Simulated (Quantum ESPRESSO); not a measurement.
# RbCl (Fm-3m): potentials for phonons, part 2 of 3

Wanted: the same phonon run on RbCl (Fm-3m) at several levels.

Quantum ESPRESSO 7.5; DFT LDA, scalar-relativistic, plane waves, PseudoDojo norm-conserving pseudopotentials.

So far. Step 2 (A probe with smearing): A gap of 4.6 eV opens on this mesh, so the crystal is taken as an insulator; the start stands at -1.4 GPa. Step 4 (Self-consistent run for the response): The cell stands at -0.025 GPa, close enough for phonons. The relaxed cell has a = 6.378 Å (conventional setting).

The database entry behind the starting cell differs from later determinations by our own check (about 0.5 % short), so it need not match the best structure at ambient conditions.

### Step 5. Zone-centre response

At q = 0 one unit cell holds all displacements; symmetry groups them into irreducible representations that are solved one by one. The response to a field gives ε∞ and the Born charges, which polar modes need.

Contents of ph.in:

```
phonons
&inputph
   prefix = 'x'
   outdir = './tmp'
   fildyn = 'g.dyn'
   tr2_ph = 1.0d-18
   epsil = .true.
/
0.000000000000 0.000000000000 0.000000000000
```

On the command line:

```
$ OMP_NUM_THREADS=1 mpirun -n 4 ph.x -nk 4 -in ph.in > ph.out
```

The log of the run:

```text
[banners, grids, parts of the stress and lines that vanish by symmetry left out]
[banner, memory and clock lines left out]
Program PHONON v.7.5

     ./tmp/x.save/

     IMPORTANT: XC functional enforced from input :
     Exchange-correlation= PW
                           (   1   4   0   0   0   0   0)
     Any further DFT definition will be discarded
     Please, verify this is what you really want

     G-vector sticks info

     Reading collected, re-writing distributed wavefunctions in ./tmp/

     Number and degeneracy of irreps per q-point
       N         xq(1)         xq(2)         xq(3)   N irreps
       1   0.000000000   0.000000000   0.000000000       2
        3   3

     Calculation of q =    0.0000000   0.0000000   0.0000000

     phonons

     bravais-lattice index     =            0
     lattice parameter (alat)  =       8.5221  a.u.
     unit-cell volume          =     437.6531 (a.u.)^3
     number of atoms/cell      =            2
     number of atomic types    =            2
     kinetic-energy cut-off    =      56.0000  Ry
     charge density cut-off    =     224.0000  Ry
     convergence threshold     =      1.0E-18
     beta                      =       0.7000
     number of iterations used =            4
     Exchange-correlation= PW
                           (   1   4   0   0   0   0   0)

     celldm(1)=    8.52213  celldm(2)=    0.00000  celldm(3)=    0.00000
     celldm(4)=    0.00000  celldm(5)=    0.00000  celldm(6)=    0.00000

     crystal axes: (cart. coord. in units of alat)
               a(1) = (  0.0000  0.7071  0.7071 )
               a(2) = (  0.7071  0.0000  0.7071 )
               a(3) = (  0.7071  0.7071  0.0000 )

     reciprocal axes: (cart. coord. in units 2 pi/alat)
               b(1) = ( -0.7071  0.7071  0.7071 )
               b(2) = (  0.7071 -0.7071  0.7071 )
               b(3) = (  0.7071  0.7071 -0.7071 )

     Atoms inside the unit cell:

     Cartesian axes

     site n.  atom      mass           positions (alat units)
        1  Rb     85.4678   tau(    1) = (    0.00000    0.00000    0.00000  )
        2  Cl     35.4500   tau(    2) = (    0.70711    0.70711    0.70711  )

     Computing dynamical matrix for
                    q = (   0.0000000   0.0000000   0.0000000 )

     49 Sym.Ops. (with q -> -q+G )

     G cutoff =  412.0832  (  24933 G-vectors)     FFT grid: ( 45, 45, 45)
     number of k points=    16
                       cart. coord. in units 2pi/alat
        k(    1) = (   0.0000000   0.0000000   0.0000000), wk =   0.0092593
        k(    2) = (   0.1178511   0.1178511  -0.1178511), wk =   0.0740741
        k(    3) = (   0.2357023   0.2357023  -0.2357023), wk =   0.0740741
        [... further k-points left out ...]

     PseudoPot. # 1 for Rb read from file:
     ./pseudo/Rb.upf
     Pseudo is Norm-conserving + core correction, Zval =  9.0
     Using radial grid of 2226 points,  6 beta functions with:
                l(1) =   0
                l(2) =   0
                l(3) =   1
                l(4) =   1
                l(5) =   2
                l(6) =   2

     PseudoPot. # 2 for Cl read from file:
     ./pseudo/Cl.upf
     Pseudo is Norm-conserving + core correction, Zval =  7.0
     Using radial grid of 1016 points,  6 beta functions with:
                l(1) =   0
                l(2) =   0
                l(3) =   1
                l(4) =   1
                l(5) =   2
                l(6) =   2

     Mode symmetry, O_h (m-3m)  point group:

     Electric field:
     Dielectric constant
     Born effective charges as d Force / d E

     Atomic displacements:
     There are    2 irreducible representations

     Representation     1      3 modes -  To be done

     Representation     2      3 modes -  To be done

     Alpha used in Ewald sum =   2.2000

     Electric Fields Calculation

      iter #   1   av.it.:   5.8
      thresh= 1.000E-02 alpha_mix =  0.700 |ddv_scf|^2 =  9.871E-08

      iter #   2   av.it.:  11.4
      thresh= 3.142E-05 alpha_mix =  0.700 |ddv_scf|^2 =  1.265E-08

      iter #   3   av.it.:  11.0
      thresh= 1.125E-05 alpha_mix =  0.700 |ddv_scf|^2 =  2.067E-10

      iter #   4   av.it.:  10.9
      thresh= 1.438E-06 alpha_mix =  0.700 |ddv_scf|^2 =  1.251E-11

      iter #   5   av.it.:  10.7
      thresh= 3.537E-07 alpha_mix =  0.700 |ddv_scf|^2 =  3.533E-13

      iter #   6   av.it.:  10.6
      thresh= 5.944E-08 alpha_mix =  0.700 |ddv_scf|^2 =  4.568E-16

      iter #   7   av.it.:  10.7
      thresh= 2.137E-09 alpha_mix =  0.700 |ddv_scf|^2 =  1.797E-17

      iter #   8   av.it.:  10.8
      thresh= 4.239E-10 alpha_mix =  0.700 |ddv_scf|^2 =  9.088E-20

     End of electric fields calculation

          Dielectric constant in cartesian axis

          (       2.521145125       0.000000000      -0.000000000 )
          (      -0.000000000       2.521145125      -0.000000000 )
          (      -0.000000000      -0.000000000       2.521145125 )

          Effective charges (d Force / dE) in cartesian axis without acoustic sum rule applied (asr)

           atom    1  Rb    Mean Z*:        1.15819
      Ex  (        1.15819        0.00000        0.00000 )
      Ey  (        0.00000        1.15819        0.00000 )
      Ez  (        0.00000        0.00000        1.15819 )
           atom    2  Cl    Mean Z*:       -1.15874
      Ex  (       -1.15874       -0.00000       -0.00000 )
      Ey  (       -0.00000       -1.15874       -0.00000 )
      Ez  (       -0.00000       -0.00000       -1.15874 )

          Effective charges Sum: Mean:       -0.00054
             -0.00054        0.00000        0.00000
              0.00000       -0.00054        0.00000
             -0.00000       -0.00000       -0.00054

          Effective charges (d Force / dE) in cartesian axis with asr applied:
           atom    1  Rb    Mean Z*:        1.15846
      E*x (        1.15846        0.00000        0.00000 )
      E*y (        0.00000        1.15846        0.00000 )
      E*z (        0.00000        0.00000        1.15846 )
           atom    2  Cl    Mean Z*:       -1.15846
      E*x (       -1.15846       -0.00000       -0.00000 )
      E*y (       -0.00000       -1.15846       -0.00000 )
      E*z (       -0.00000       -0.00000       -1.15846 )

     Representation #   1 modes #   1   2   3

     Self-consistent Calculation

      iter #   1   av.it.:   5.9
      thresh= 1.000E-02 alpha_mix =  0.700 |ddv_scf|^2 =  2.360E-07

      iter #   2   av.it.:  11.1
      thresh= 4.858E-05 alpha_mix =  0.700 |ddv_scf|^2 =  4.381E-08

      iter #   3   av.it.:  10.9
      thresh= 2.093E-05 alpha_mix =  0.700 |ddv_scf|^2 =  2.852E-10

      iter #   4   av.it.:  11.1
      thresh= 1.689E-06 alpha_mix =  0.700 |ddv_scf|^2 =  5.583E-12

      iter #   5   av.it.:  11.2
      thresh= 2.363E-07 alpha_mix =  0.700 |ddv_scf|^2 =  3.263E-13

      iter #   6   av.it.:  11.0
      thresh= 5.712E-08 alpha_mix =  0.700 |ddv_scf|^2 =  3.827E-16

[...]
End of self-consistent calculation

     Convergence has been achieved

     Representation #   2 modes #   4   5   6

     Self-consistent Calculation

[...]
iter #   2   av.it.:  11.5
      thresh= 5.220E-05 alpha_mix =  0.700 |ddv_scf|^2 =  3.209E-08

      iter #   3   av.it.:  11.1
      thresh= 1.791E-05 alpha_mix =  0.700 |ddv_scf|^2 =  4.720E-10

      iter #   4   av.it.:  11.4
      thresh= 2.172E-06 alpha_mix =  0.700 |ddv_scf|^2 =  2.156E-11

      iter #   5   av.it.:  11.8
      thresh= 4.643E-07 alpha_mix =  0.700 |ddv_scf|^2 =  1.887E-13

      iter #   6   av.it.:  11.1
      thresh= 4.343E-08 alpha_mix =  0.700 |ddv_scf|^2 =  6.357E-16

      iter #   7   av.it.:  11.0
      thresh= 2.521E-09 alpha_mix =  0.700 |ddv_scf|^2 =  2.532E-17

      iter #   8   av.it.:  11.5
      thresh= 5.032E-10 alpha_mix =  0.700 |ddv_scf|^2 =  8.557E-20

     End of self-consistent calculation

     Convergence has been achieved

     Number of q in the star =    1
     List of q in the star:
          1   0.000000000   0.000000000   0.000000000

          Dielectric constant in cartesian axis

          (       2.521145125       0.000000000      -0.000000000 )
          (      -0.000000000       2.521145125      -0.000000000 )
          (      -0.000000000      -0.000000000       2.521145125 )

          Effective charges (d Force / dE) in cartesian axis without acoustic sum rule applied (asr)

           atom    1  Rb    Mean Z*:        1.15819
      Ex  (        1.15819        0.00000        0.00000 )
      Ey  (        0.00000        1.15819        0.00000 )
      Ez  (        0.00000        0.00000        1.15819 )
           atom    2  Cl    Mean Z*:       -1.15874
      Ex  (       -1.15874       -0.00000       -0.00000 )
      Ey  (       -0.00000       -1.15874       -0.00000 )
      Ez  (       -0.00000       -0.00000       -1.15874 )

          Effective charges Sum: Mean:       -0.00054
             -0.00054        0.00000        0.00000
              0.00000       -0.00054        0.00000
             -0.00000       -0.00000       -0.00054

          Effective charges (d Force / dE) in cartesian axis with asr applied:
           atom    1  Rb    Mean Z*:        1.15846
      E*x (        1.15846        0.00000        0.00000 )
      E*y (        0.00000        1.15846        0.00000 )
      E*z (        0.00000        0.00000        1.15846 )
           atom    2  Cl    Mean Z*:       -1.15846
      E*x (       -1.15846       -0.00000       -0.00000 )
      E*y (       -0.00000       -1.15846       -0.00000 )
      E*z (       -0.00000       -0.00000       -1.15846 )

     Diagonalizing the dynamical matrix

     q = (    0.000000000   0.000000000   0.000000000 )

 **************************************************************************
     freq (    1) =      -0.014241 [THz] =      -0.475018 [cm-1]
     freq (    2) =      -0.014241 [THz] =      -0.475018 [cm-1]
     freq (    3) =      -0.014241 [THz] =      -0.475018 [cm-1]
     freq (    4) =       3.955052 [THz] =     131.926332 [cm-1]
     freq (    5) =       3.955052 [THz] =     131.926332 [cm-1]
     freq (    6) =       3.955052 [THz] =     131.926332 [cm-1]
 **************************************************************************

     Mode symmetry, O_h (m-3m)  point group:

     freq (   1-   3) =         -0.5  [cm-1]   --> T_1u G_15  G_4- I
     freq (   4-   6) =        131.9  [cm-1]   --> T_1u G_15  G_4- I
```

Run time: 69 s. Hardware: 4 MPI ranks of Arm Neoverse V1, shared host.

Read from the output:

* miss of the charge sum rule: 5.50e-4 e
* largest acoustic frequency at the zone centre before the sum rule: -0.48 cm⁻¹
* highest optical zone-centre mode (no LO-TO term): 131.9 cm⁻¹
* lowest optical zone-centre mode: 131.9 cm⁻¹
* mean high-frequency dielectric constant: 2.521
* largest Born charge in size (third of the trace): 1.159 e

Born charge (rows field, columns displacement), before the sum rule (e), principal values of the symmetric part by kind of site:

```
atom  atoms with these values    low  middle   high   mean
 Rb1                        1   1.16    1.16   1.16   1.16
 Cl2                        1  -1.16   -1.16  -1.16  -1.16
```

In full for Cl2:

```
-1.16  0.00  0.00
 0.00 -1.16  0.00
 0.00  0.00 -1.16
```

High-frequency dielectric tensor:

```
2.52 0.00 0.00
0.00 2.52 0.00
0.00 0.00 2.52
```

The acoustic modes at Γ come out as far as 0.5 cm⁻¹ from zero, where they should vanish, a small numerical error; the Born charges miss their sum rule by 5.5e-4 e, which is good.

### Step 6. Zone-centre analysis

A rigid shift of the crystal must cost nothing, but grids and finite bases break this; the acoustic sum rule is imposed before the matrix is diagonalised again. With Born charges the intensities follow, and the static dielectric tensor.

Contents of dynmat.in:

```
&input
   fildyn = 'g.dyn'
   asr = 'simple'
   fileig = 'dynmat.eig'
   lperm = .true.
/
```

On the command line:

```
$ dynmat.x -in dynmat.in > dynmat.out
```

The log of the run:

```text
[banner, memory and clock lines left out]
Program DYNMAT v.7.5

     Reading Dynamical Matrix from file g.dyn
     ...Force constants read
     ...epsilon and Z* read
     A direction for q was not specified:TO-LO splitting will be absent

     Polarizability (A^3 units)
     multiply by 0.663549 for Clausius-Mossotti correction
         7.850443   -0.000000   -0.000000
         0.000000    7.850443   -0.000000
        -0.000000   -0.000000    7.850443

     IR activities are in (D/A)^2/amu units

# mode   [cm-1]    [THz]      IR
    1     -0.00   -0.0000    0.0000
    2     -0.00   -0.0000    0.0000
    3     -0.00   -0.0000    0.0000
    4    131.93    3.9551    1.2357
    5    131.93    3.9551    1.2357
    6    131.93    3.9551    1.2357

Electronic dielectric permittivity tensor (relative, adimensional)
         2.521145   -0.000000   -0.000000
         0.000000    2.521145   -0.000000
        -0.000000   -0.000000    2.521145

 ... with zone-center polar mode contributions
         4.855948   -0.000000   -0.000000
        -0.000000    4.855948    0.000000
        -0.000000    0.000000    4.855948
```

Wall time 0.45 s (1 thread).

This step gave:

- mean static dielectric constant: 4.856

Unit eigenvectors of the mass-weighted matrix after the sum rule; no LO-TO term. The modes at Γ (shares of kinetic energy by element, %):

```
mode  frequency (cm⁻¹)  symmetry  Rb %  Cl %
   1               0.0  acoustic    71    29
   2               0.0  acoustic    71    29
   3               0.0  acoustic    71    29
   4             131.9       T1u    29    71
   5             131.9       T1u    29    71
   6             131.9       T1u    29    71
```

Displacements in mode 5 (131.9 cm⁻¹), the largest set to 1:
```
Rb1  0.00 -0.41 -0.11
Cl2  0.00  1.00  0.27
```

Degenerate modes summed, no LO-TO term. Infrared lines, with heights relative to the strongest:

```
position (cm⁻¹)  lines merged  label  IR intensity, relative
            132             3    T1u                     100
```

Static dielectric tensor (ions relaxed, fixed cell):

```
4.86 0.00 0.00
0.00 4.86 0.00
0.00 0.00 4.86
```

The rule moves no optical mode by more than 0.1 cm⁻¹.

### Step 7. Modes along a direction of q (1 0 0)

A longitudinal polar mode sets up a macroscopic field that stiffens it; the term hangs on the direction from which q goes to zero.

Contents of dynmat.in:

```
&input
   fildyn = 'g.dyn'
   asr = 'simple'
   fileig = 'dynmat.eig'
   q(1) = 1.0
   q(2) = 0.0
   q(3) = 0.0
/
```

On the command line:

```
$ dynmat.x -in dynmat.in > dynmat.out
```

The log of the run:

```text
[banner, memory and clock lines left out]
Program DYNMAT v.7.5

     Reading Dynamical Matrix from file g.dyn
     ...Force constants read
     ...epsilon and Z* read

     Polarizability (A^3 units)
     multiply by 0.663549 for Clausius-Mossotti correction
         7.850443   -0.000000   -0.000000
         0.000000    7.850443   -0.000000
        -0.000000   -0.000000    7.850443

     IR activities are in (D/A)^2/amu units

# mode   [cm-1]    [THz]      IR
    1     -0.00   -0.0000    0.0000
    2     -0.00   -0.0000    0.0000
    3      0.00    0.0000    0.0000
    4    131.93    3.9551    1.2357
    5    131.93    3.9551    1.2357
    6    183.09    5.4890    1.2357
```

It took 0.45 s on 1 thread.

Numbers from this step:

| Item | Value |
| --- | --- |
| highest mode moved by the LO-TO term | 183.1 cm⁻¹ |

Zone-centre frequencies as printed; negative means imaginary. Modes:

```
mode  frequency (cm⁻¹)
   1                 0
   2                 0
   3                 0
   4             131.9
   5             131.9
   6             183.1
```

The field moves one mode, from 132 to 183 cm⁻¹; the others stay.

### Step 8. Relaxing the cell and atoms, LDA, GBRV ultrasoft

Each level has its own equilibrium cell, and frequencies belong to that cell.

The potential files change with the level, under the same file names as before.

This step: DFT LDA, scalar-relativistic, plane waves, GBRV ultrasoft pseudopotentials (Quantum ESPRESSO 7.5).

Contents of relax.in:

```
&control
   calculation = 'vc-relax'
   prefix = 'x'
   outdir = './tmp'
   pseudo_dir = './pseudo'
   tprnfor = .true.
   tstress = .true.
   forc_conv_thr = 2.0d-05
   etot_conv_thr = 1.0d-07
   nstep = 40
/
&system
   ibrav = 0
   nat = 2
   ntyp = 2
   ecutwfc = 48
   ecutrho = 288.0
   occupations = 'fixed'
   nbnd = 10
/
&electrons
   conv_thr = 1.0d-11
   mixing_beta = 0.7
   electron_maxstep = 100
/
&ions
/
&cell
   press_conv_thr = 0.2
/
ATOMIC_SPECIES
 Rb     85.4678  Rb.upf
 Cl     35.4500  Cl.upf
CELL_PARAMETERS angstrom
     0.000000000    3.188852717    3.188852717
     3.188852717    0.000000000    3.188852717
     3.188852717    3.188852717    0.000000000
ATOMIC_POSITIONS crystal
 Rb     0.000000000   0.000000000   0.000000000
 Cl     0.500000000   0.500000000   0.500000000
K_POINTS automatic
 6 6 6 0 0 0
```

On the command line:

```
$ OMP_NUM_THREADS=1 mpirun -n 4 pw.x -nk 4 -in relax.in > relax.out
```

The log of the run:

```text
[banners, grids, parts of the stress and lines that vanish by symmetry left out]
[banner, memory and clock lines left out]
Program PWSCF v.7.5

[...]
kinetic-energy cutoff     =      48.0000  Ry
     charge density cutoff     =     288.0000  Ry
     scf convergence threshold =      1.0E-11
[...]
energy convergence thresh.=      1.0E-07
     force convergence thresh. =      2.0E-05
     press convergence thresh. =      2.0E-01
     Exchange-correlation=  SLA  PZ   NOGX NOGC
                           (   1   1   0   0   0   0   0)
[...]
48 Sym. Ops., with inversion, found
[...]
number of k points=    16
[...]
End of self-consistent calculation
[...]
highest occupied, lowest unoccupied level (ev):     1.4639    6.3113
!    total energy              =     -86.84037009 Ry
[...]
convergence has been achieved in  10 iterations
[...]
kinetic-energy cutoff     =      48.0000  Ry
     charge density cutoff     =     288.0000  Ry
     scf convergence threshold =      1.0E-13
[...]
press convergence thresh. =      2.0E-01
     Exchange-correlation=  SLA  PZ   NOGX NOGC
                           (   1   1   0   0   0   0   0)
[...]
48 Sym. Ops., with inversion, found
[...]
number of k points=    16
[...]
End of self-consistent calculation
[...]
highest occupied, lowest unoccupied level (ev):     1.4722    6.3233
!    total energy              =     -86.84036215 Ry
[...]
convergence has been achieved in  12 iterations
[...]
atom    1 type  1   force =     0.00000000    0.00000000    0.00000000
     atom    2 type  2   force =    -0.00000000   -0.00000000    0.00000000
     Total force =     0.000000     Total SCF correction =     0.000000
[...]
total   stress  (Ry/bohr**3)                   (kbar)     P=       -0.17
[...]
XML data file, charge density, pseudopotentials, collected wavefunctions
```

Wall time 20 s (4 MPI ranks); 79 s of CPU time.

Little changed from the start: no atom moved by 0.005 Å and no cell edge by 0.1 %.

This step gave:

- volume per atom: 32.39 Å³
- pressure: -0.017 GPa
- gap on the k-mesh: 4.851 eV

### Step 9. Ground state, LDA, GBRV ultrasoft

Contents of scf.in:

```
&control
   calculation = 'scf'
   prefix = 'x'
   outdir = './tmp'
   pseudo_dir = './pseudo'
   tprnfor = .true.
   tstress = .true.
/
&system
   ibrav = 0
   nat = 2
   ntyp = 2
   ecutwfc = 40.0
   ecutrho = 240.0
   occupations = 'fixed'
   nbnd = 10
/
&electrons
   conv_thr = 1.0d-12
   mixing_beta = 0.7
   electron_maxstep = 100
/
ATOMIC_SPECIES
 Rb     85.4678  Rb.upf
 Cl     35.4500  Cl.upf
CELL_PARAMETERS angstrom
     0.000000000    3.187692669    3.187692669
     3.187692669    0.000000000    3.187692669
     3.187692669    3.187692669    0.000000000
ATOMIC_POSITIONS crystal
 Rb     0.000000000   0.000000000   0.000000000
 Cl     0.500000000   0.500000000   0.500000000
K_POINTS automatic
 6 6 6 0 0 0
```

On the command line:

```
$ OMP_NUM_THREADS=1 mpirun -n 4 pw.x -nk 4 -in scf.in > scf.out
```

The log of the run:

```text
[banners, grids, parts of the stress and lines that vanish by symmetry left out]
[banner, memory and clock lines left out]
Program PWSCF v.7.5

[...]
kinetic-energy cutoff     =      40.0000  Ry
     charge density cutoff     =     240.0000  Ry
     scf convergence threshold =      1.0E-12
[...]
Exchange-correlation=  SLA  PZ   NOGX NOGC
                           (   1   1   0   0   0   0   0)
[...]
48 Sym. Ops., with inversion, found
[...]
number of k points=    16
[...]
End of self-consistent calculation
[...]
highest occupied, lowest unoccupied level (ev):     1.4722    6.3234
!    total energy              =     -86.84032410 Ry
[...]
convergence has been achieved in  10 iterations
[...]
atom    1 type  1   force =    -0.00000000    0.00000000   -0.00000000
     atom    2 type  2   force =    -0.00000000   -0.00000000    0.00000000
     Total force =     0.000000     Total SCF correction =     0.000000
[...]
total   stress  (Ry/bohr**3)                   (kbar)     P=       -0.11
[...]
XML data file, charge density, pseudopotentials, collected wavefunctions
```

Wall time 3.8 s (4 MPI ranks); 15 s of CPU time.

This step gave:

| Property | Result |
| --- | --- |
| pressure | -0.01100 GPa |

(Part 2 of 3 ends here.)

[Host names and launcher messages were left out of these logs when they were recorded.]

[Logs are printed without paths, hosts, clocks, repeated set-up lines and the standing remarks that a program may print on its own settings, such as how far it seeks lower states.]

[Hosts, paths, dates, database ids (printed as entryN), source tags and the programs' standing remarks are cut or masked in the printed files.]
